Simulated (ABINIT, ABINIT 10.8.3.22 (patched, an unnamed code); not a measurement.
# Converging GW for BaTe (Fm-3m) in ABINIT

What does each rung of G0W0 on BaTe (Fm-3m) cost, and what does it buy?

Program: ABINIT 10.8.3.22 (patched build). Level of theory: PBE and many-body steps on it, plane waves. Results are calculated unless marked as measured.

The database entry behind the starting cell differs from later determinations by our own check (about 0.2 % short), so it need not match the best structure at ambient conditions.

## Step 1: The starting structure

Symmetry: Fm-3m, No. 225, cubic system. Conventional cell: a = 6.986 Å, b = 6.986 Å, c = 6.986 Å, α = 90.00°, β = 90.00°, γ = 90.00°. Nearest to Ba lie 6 Te at 3.49 Å. Nearest to Te lie 6 Ba at 3.49 Å. Farther neighbours and most contacts between anions are not listed.

The cell and positions come from the Crystallography Open Database and are kept as given unless a step says otherwise. Spin-orbit coupling is left out unless a step names it.

## Step 2: Empty states on the mesh, 2×2×2 mesh, 165 bands

This step: ABINIT 10.8.3.22 (patched build); DFT, PBE, plane waves, norm-conserving pseudopotentials.

The sums over transitions need many empty states on a uniform mesh; this step solves for them.

run.abi reads:

```
acell 3*1.0 Angstrom
rprim 
  -0.000000000000 3.493000000000 3.493000000000
  3.493000000000 -0.000000000000 3.493000000000
  3.493000000000 3.493000000000 -0.000000000000
ntypat 2
znucl 56 52
natom 2
typat 1 2
xred 
  0.000000000000 0.000000000000 0.000000000000
  0.500000000000 0.500000000000 0.500000000000
pp_dirpath "pseudos"
pseudos "Ba.upf, Te.upf"
ecut 34
ngkpt 2 2 2
nshiftk 1
shiftk 0 0 0
kptopt 1
chksymbreak 0
iscf -2
irdden 1
istwfk *1
nband 165
nbdbuf 14
tolwfr 1e-09
nstep 60
prtvol 0
indata_prefix "in"
outdata_prefix "out"
tmpdata_prefix "tmp"
```

The run is started by

```sh
> abinit run.abi > log
```

Numbers of over 12 decimals in the logs are rounded to 6 here.

What it wrote:

```text
.Version 10.8.3.22 of ABINIT. v10.8.2 released Aug 2026.

 Symmetries : space group Fm -3 m (#225); Bravais cF (face-center cubic)
[... echo of the input left out ...]
== DATASET  1 ==================================================================
-   mpi_nproc: 1, omp_nthreads: -1 (-1 if OMP is not activated)

--- !DatasetInfo
iteration_state: {dtset: 1, }
dimensions: {natom: 2, nkpt: 3, mband: 165, nsppol: 1, nspinor: 1, nspden: 1, mpw: 5577, }
cutoff_energies: {ecut:  34.0, pawecutdg:  -1.0, }
[...]
2.69094    2.69112    2.69112    2.70736    2.71669    2.71669    2.71669    2.77439
   2.77439    2.77439    2.83749    2.85781    2.85781    2.85781    2.87756    2.87756
   2.87756    2.92362    2.92363    2.92720    2.95408
 prteigrs : prtvol=0 or 1, do not print more k-points.

== END DATASET(S) ==============================================================
================================================================================

 -outvars: echo values of variables after computation  --------
            nband         165
             nkpt           3
          spgroup         225
 [... the other variables as echoed above ...]

 Calculation completed.
```

The job ended after 87 s (1 MPI rank of Arm Neoverse V1, shared host; peak memory 0.12 GiB).

This step gave:

```yaml
gap: 1.541 eV
k_of_the_valence_top: 0, 0, 0
k_of_the_conduction_bottom: 0.5, 0.5, 0
least_direct_gap: 1.914 eV
k_points_computed: 3
lowest_point_of_the_top_converged_band_above_the_valence_top: 70.2889 eV
```

On this mesh the gap is 1.541 eV.

The density comes from a self-consistent run that is not shown.

## Step 3: Screening, 2×2×2 mesh, 30 bands, screening to 62.6 eV

The RPA dielectric matrix is built and inverted for each q.

This step: RPA screening on PBE, plane waves, norm-conserving pseudopotentials.

run.abi: that of step 2 with these lines changed.

```diff
@@ -20,10 +20,11 @@
 chksymbreak 0
-iscf -2
-irdden 1
 istwfk *1
-nband 165
-nbdbuf 14
-tolwfr 1e-09
-nstep 60
-prtvol 0
+occopt 1
+irdwfk 1
+optdriver 3
+nband 30
+ecuteps 2.3
+inclvkb 2
+awtr 1
+symchi 1
 indata_prefix "in"
```

The run is started by

```sh
> abinit run.abi > log
```

What it wrote:

```text
.Version 10.8.3.22 of ABINIT. v10.8.2 released Aug 2026.

 Symmetries : space group Fm -3 m (#225); Bravais cF (face-center cubic)
[... echo of the input left out ...]
== DATASET  1 ==================================================================
-   mpi_nproc: 1, omp_nthreads: -1 (-1 if OMP is not activated)

--- !DatasetInfo
iteration_state: {dtset: 1, }
dimensions: {natom: 2, nkpt: 3, mband: 30, nsppol: 1, nspinor: 1, nspden: 1, mpw: 5577, }
cutoff_energies: {ecut:  34.0, pawecutdg:  -1.0, }
electrons: {nelect:   2.60000000E+01, charge:   0.00000000E+00, occopt:   1.00000000E+00, tsmear:   1.00000000E-02, }

 SCREENING: Calculation of the susceptibility and dielectric matrices

 Based on a program developped by R.W. Godby, V. Olevano, G. Onida, and L. Reining.
 Incorporated in ABINIT by V. Olevano, G.-M. Rignanese, and M. Torrent.
.Using double precision arithmetic ; gwpc =  8

[... cell and pseudopotentials left out ...]
--------------------------------------------------------------------------------

 ==== K-mesh for the wavefunctions ====
 Number of points in the irreducible wedge :     3
[... list of points left out ...]
 Together with 48 symmetry operations and time-reversal symmetry
 yields     8 points in the full Brillouin Zone.

 ==== Q-mesh for the screening function ====
 Number of points in the irreducible wedge :     3
[... list of points left out ...]
 Together with 48 symmetry operations and time-reversal symmetry
 yields     8 points in the full Brillouin Zone.

 setmesh: FFT mesh size selected  =    32x   32x   32
          total number of points  =        32768

 vcoul_init : cutoff-mode = AUXILIARY_FUNCTION
 q-points for optical limit:   1
     1)      0.000010    0.000020    0.000030

- screening: taking advantage of time-reversal symmetry
- Maximum band index for partially occupied states nbvw = 13
- Remaining bands to be divided among processors   nbcw = 17
- Number of bands treated by each node ~17

 Number of electrons calculated from density =   26.0000; Expected =   26.0000
 average of density, n =  0.045201
 r_s =    1.7415
 omega_plasma =   20.5084 [eV]

 calculating chi0 at frequencies [eV] :
  1    0.000000E+00    0.000000E+00
  2    0.000000E+00    2.050837E+01

--------------------------------------------------------------------------------
  q-point number  1        q = ( 0.000000, 0.000000, 0.000000) [r.l.u.]
--------------------------------------------------------------------------------
[... chi0 elements left out ...]
 For q-point:  0.000010 0.000020 0.000030
  dielectric constant =  11.3509
  dielectric constant without local fields =  13.8025

  Average fulfillment of the sum rule on Im[epsilon] for q-point    1 :     26.70  [%]
[... wings left out ...]
  q-point number  2        q = ( 0.500000, 0.000000, 0.000000) [r.l.u.]
--------------------------------------------------------------------------------
[... chi0 elements left out ...]
  Average fulfillment of the sum rule on Im[epsilon] for q-point    2 :     42.06  [%]

 [... 1 further q-points ...]
```

Wall time 4.7 s (1 MPI rank); peak memory 0.18 GiB.

Numbers from this step:

| Item | Value |
| --- | --- |
| ε∞ with local fields, on this mesh, along the program's q direction | 11.35 |
| the same without local fields | 13.80 |
| plasma frequency | 20.51 eV |
| plane waves in the screening matrix | 113 |

Local fields lower ε∞ by 18 %. On a Γ-centred mesh this coarse the value itself is usually too large, while a short band sum pulls it down.

## Step 4: 30 bands, 62.6 eV

The self-energy is evaluated for the states that the input lists, and the levels follow from it, in one-shot runs by the linearised quasiparticle equation.

This step: G0W0 on PBE, plane waves, norm-conserving pseudopotentials.

run.abi: that of step 3 with these lines changed.

```diff
@@ -23,8 +23,17 @@
 irdwfk 1
-optdriver 3
+optdriver 4
 nband 30
+gwcalctyp 0
+ecutsigx 34
+symsigma 1
+nkptgw 2
+kptgw 
+  0.0000000000 0.0000000000 0.0000000000
+  0.5000000000 0.5000000000 0.0000000000
+bdgw 
+  11 17
+  12 15
 ecuteps 2.3
-inclvkb 2
-awtr 1
-symchi 1
+irdscr 1
+ppmodel 1
 indata_prefix "in"
```

The run is started by

```sh
> abinit run.abi > log
```

What it wrote:

```text
.Version 10.8.3.22 of ABINIT. v10.8.2 released Aug 2026.

 Symmetries : space group Fm -3 m (#225); Bravais cF (face-center cubic)
[... echo of the input left out ...]
== DATASET  1 ==================================================================
-   mpi_nproc: 1, omp_nthreads: -1 (-1 if OMP is not activated)

--- !DatasetInfo
iteration_state: {dtset: 1, }
dimensions: {natom: 2, nkpt: 3, mband: 30, nsppol: 1, nspinor: 1, nspden: 1, mpw: 5577, }
cutoff_energies: {ecut:  34.0, pawecutdg:  -1.0, }
electrons: {nelect:   2.60000000E+01, charge:   0.00000000E+00, occopt:   1.00000000E+00, tsmear:   1.00000000E-02, }

 SIGMA: Calculation of the GW corrections

 Based on a program developped by R.W. Godby, V. Olevano, G. Onida, and L. Reining.
 Incorporated in ABINIT by V. Olevano, G.-M. Rignanese, and M. Torrent.
.Using double precision arithmetic ; gwpc =  8

[... cell and pseudopotentials left out ...]
--------------------------------------------------------------------------------

 ==== K-mesh for the wavefunctions ====
 Number of points in the irreducible wedge :     3
[... list of points left out ...]
 Together with 48 symmetry operations and time-reversal symmetry
 yields     8 points in the full Brillouin Zone.

 ==== Q-mesh for screening function ====
 Number of points in the irreducible wedge :     3
[... list of points left out ...]
 Together with 48 symmetry operations and time-reversal symmetry
 yields     8 points in the full Brillouin Zone.

 vcoul_init : cutoff-mode = AUXILIARY_FUNCTION
 q-points for optical limit:   1
     1)      0.000010    0.000020    0.000030
 setmesh: FFT mesh size selected  =    50x   50x   50
          total number of points  =       125000

 Number of electrons calculated from density =   26.0000; Expected =   26.0000
 average of density, n =  0.045201
 r_s =    1.7415
 omega_plasma =   20.5084 [eV]

 === KS Band Gaps ===
  >>>> For spin  1
   Minimum direct gap =   1.9141 [eV], located at k-point      :   0.5000  0.5000  0.0000
   Fundamental gap    =   1.5408 [eV], Top of valence bands at :   0.0000  0.0000  0.0000
                                       Bottom of conduction at :   0.5000  0.5000  0.0000
 SIGMA fundamental parameters:
 PLASMON POLE MODEL  1
 number of plane-waves for SigmaX                 5577
 number of plane-waves for SigmaC and W            113
 number of plane-waves for wavefunctions          5577
 number of bands                                    30
 number of independent spin polarizations            1
 number of spinorial components                      1
 number of k-points in IBZ                           3
 number of q-points in IBZ                           3
 number of symmetry operations                      48
 number of k-points in BZ                            8
 number of q-points in BZ                            8
 number of frequencies for dSigma/dE                 9
 frequency step for dSigma/dE [eV]                0.25
 number of omega for Sigma on real axis              0
 max omega for Sigma on real axis  [eV]           0.00
 zcut for avoiding poles [eV]                     0.10

 EPSILON^-1 parameters (SCR file):
 dimension of the eps^-1 matrix on file            113
 dimension of the eps^-1 matrix used               113
 number of plane-waves for wavefunctions          5577
 number of bands                                    30
 number of q-points in IBZ                           3
 number of frequencies                               2
 number of real frequencies                          1
 number of imag frequencies                          1

 matrix elements of self-energy operator (all in [eV])

 Perturbative Calculation

--- !SelfEnergy_ee
iteration_state: {dtset: 1, }
kpoint     : [   0.000,    0.000,    0.000, ]
spin       : 1
KS_gap     :    2.952
QP_gap     :    4.000
Delta_QP_KS:    1.048
data: !SigmaeeData |
     Band     E0 <VxcDFT>   SigX SigC(E0)      Z dSigC/dE  Sig(E)    E-E0       E
       11   3.636 -11.650 -14.560   2.673   0.807  -0.240 -11.841  -0.192   3.444
       12   3.636 -11.650 -14.560   2.673   0.807  -0.240 -11.841  -0.192   3.444
       13   3.636 -11.650 -14.560   2.673   0.807  -0.240 -11.841  -0.192   3.444
       14   6.588  -8.112  -4.136  -2.941   0.827  -0.209  -7.256   0.856   7.444
       15   6.594  -8.447  -4.047  -2.884   0.824  -0.214  -7.198   1.248   7.842
       16   6.594  -8.447  -4.047  -2.884   0.824  -0.214  -7.198   1.248   7.842
       17   6.594  -8.447  -4.047  -2.884   0.824  -0.214  -7.198   1.248   7.842

--- !SelfEnergy_ee
iteration_state: {dtset: 1, }
kpoint     : [   0.500,    0.500,    0.000, ]
spin       : 1
KS_gap     :    1.914
QP_gap     :    3.075
Delta_QP_KS:    1.161
data: !SigmaeeData |
     Band     E0 <VxcDFT>   SigX SigC(E0)      Z dSigC/dE  Sig(E)    E-E0       E
       12   3.263 -11.355 -14.238   2.594   0.804  -0.243 -11.587  -0.233   3.030
       13   3.263 -11.355 -14.238   2.594   0.804  -0.243 -11.587  -0.233   3.030
       14   5.177  -7.544  -3.643  -2.775   0.826  -0.211  -6.615   0.929   6.105
       15   8.114 -10.441  -5.557  -2.576   0.827  -0.209  -8.532   1.909  10.022

== END DATASET(S) ==============================================================
================================================================================

 -outvars: echo values of variables after computation  --------
           etotal      0.0000000000E+00
            nband          30
             nkpt           3
          spgroup         225
 [... the other variables as echoed above ...]

 Calculation completed.
```

The job ended after 4.7 s (1 MPI rank; peak memory 0.22 GiB).

This step gave:

* G0W0 gap on the points computed: 2.661 eV
* starting gap on the mesh: 1.541 eV
* k of the valence top: 0, 0, 0
* k of the conduction bottom: 0.5, 0.5, 0
* Z at the valence top: 0.807
* Z at the conduction bottom: 0.826
* least direct G0W0 gap on the computed points: 3.075 eV

The gap on the mesh goes from 1.54 eV to 2.66 eV, a correction of +1.12 eV.

## Step 5: Screening, 2×2×2 mesh, 69 bands, screening to 114.3 eV

This step: RPA screening on PBE, plane waves, norm-conserving pseudopotentials.

run.abi: that of step 4 with these lines changed.

```diff
@@ -23,17 +23,8 @@
 irdwfk 1
-optdriver 4
-nband 30
-gwcalctyp 0
-ecutsigx 34
-symsigma 1
-nkptgw 2
-kptgw 
-  0.0000000000 0.0000000000 0.0000000000
-  0.5000000000 0.5000000000 0.0000000000
-bdgw 
-  11 17
-  12 15
-ecuteps 2.3
-irdscr 1
-ppmodel 1
+optdriver 3
+nband 69
+ecuteps 4.2
+inclvkb 2
+awtr 1
+symchi 1
 indata_prefix "in"
```

The run is started by

```sh
> abinit run.abi > log
```

What it wrote:

```text
.Version 10.8.3.22 of ABINIT. v10.8.2 released Aug 2026.

 Symmetries : space group Fm -3 m (#225); Bravais cF (face-center cubic)
[... echo of the input left out ...]
== DATASET  1 ==================================================================
-   mpi_nproc: 1, omp_nthreads: -1 (-1 if OMP is not activated)

--- !DatasetInfo
iteration_state: {dtset: 1, }
dimensions: {natom: 2, nkpt: 3, mband: 69, nsppol: 1, nspinor: 1, nspden: 1, mpw: 5577, }
cutoff_energies: {ecut:  34.0, pawecutdg:  -1.0, }
electrons: {nelect:   2.60000000E+01, charge:   0.00000000E+00, occopt:   1.00000000E+00, tsmear:   1.00000000E-02, }

 SCREENING: Calculation of the susceptibility and dielectric matrices

 Based on a program developped by R.W. Godby, V. Olevano, G. Onida, and L. Reining.
 Incorporated in ABINIT by V. Olevano, G.-M. Rignanese, and M. Torrent.
.Using double precision arithmetic ; gwpc =  8

[... cell and pseudopotentials left out ...]
--------------------------------------------------------------------------------

 ==== K-mesh for the wavefunctions ====
 Number of points in the irreducible wedge :     3
[... list of points left out ...]
 Together with 48 symmetry operations and time-reversal symmetry
 yields     8 points in the full Brillouin Zone.

 ==== Q-mesh for the screening function ====
 Number of points in the irreducible wedge :     3
[... list of points left out ...]
 Together with 48 symmetry operations and time-reversal symmetry
 yields     8 points in the full Brillouin Zone.

 setmesh: FFT mesh size selected  =    36x   36x   36
          total number of points  =        46656

 vcoul_init : cutoff-mode = AUXILIARY_FUNCTION
 q-points for optical limit:   1
     1)      0.000010    0.000020    0.000030

- screening: taking advantage of time-reversal symmetry
- Maximum band index for partially occupied states nbvw = 13
- Remaining bands to be divided among processors   nbcw = 56
- Number of bands treated by each node ~56

 Number of electrons calculated from density =   26.0000; Expected =   26.0000
 average of density, n =  0.045201
 r_s =    1.7415
 omega_plasma =   20.5084 [eV]

 calculating chi0 at frequencies [eV] :
  1    0.000000E+00    0.000000E+00
  2    0.000000E+00    2.050837E+01

--------------------------------------------------------------------------------
  q-point number  1        q = ( 0.000000, 0.000000, 0.000000) [r.l.u.]
--------------------------------------------------------------------------------
[... chi0 elements left out ...]
 For q-point:  0.000010 0.000020 0.000030
  dielectric constant =  11.4463
  dielectric constant without local fields =  13.8443

  Average fulfillment of the sum rule on Im[epsilon] for q-point    1 :     58.53  [%]
[... wings left out ...]
  q-point number  2        q = ( 0.500000, 0.000000, 0.000000) [r.l.u.]
--------------------------------------------------------------------------------
[... chi0 elements left out ...]
  Average fulfillment of the sum rule on Im[epsilon] for q-point    2 :     67.51  [%]

 [... 1 further q-points ...]
```

The job ended after 12 s (1 MPI rank; peak memory 0.25 GiB).

Numbers from this step:

- ε∞ with local fields, on this mesh, along the program's q direction: 11.45
- the same without local fields: 13.84
- plasma frequency: 20.51 eV
- plane waves in the screening matrix: 259

(Part 1 of 2 ends here.)

[Paths, hosts, dates, memory and timing lines, banners, echoed tables and standing remarks are left out of the program output.]

[Logs are printed without paths, hosts, clocks, repeated set-up lines and the standing remarks that a program may print on its own settings, such as how far it seeks lower states.]

[Runs of the session that timed out or met a known fault of the program may be left out.]

[Hosts, paths, dates, database ids (printed as entryN), source tags and the programs' standing remarks are cut or masked in the printed files.]

[G0W0 gaps are taken among the corrected bands and points alone; a level outside them can change the order at an edge.]

[Where the unnamed code stands beside ABINIT at settings called matched, ABINIT's density can come from a denser mesh and the files from another edition; pairs whose starting gaps differed by over 0.03 eV were left out, so agreement reads better than it is.]
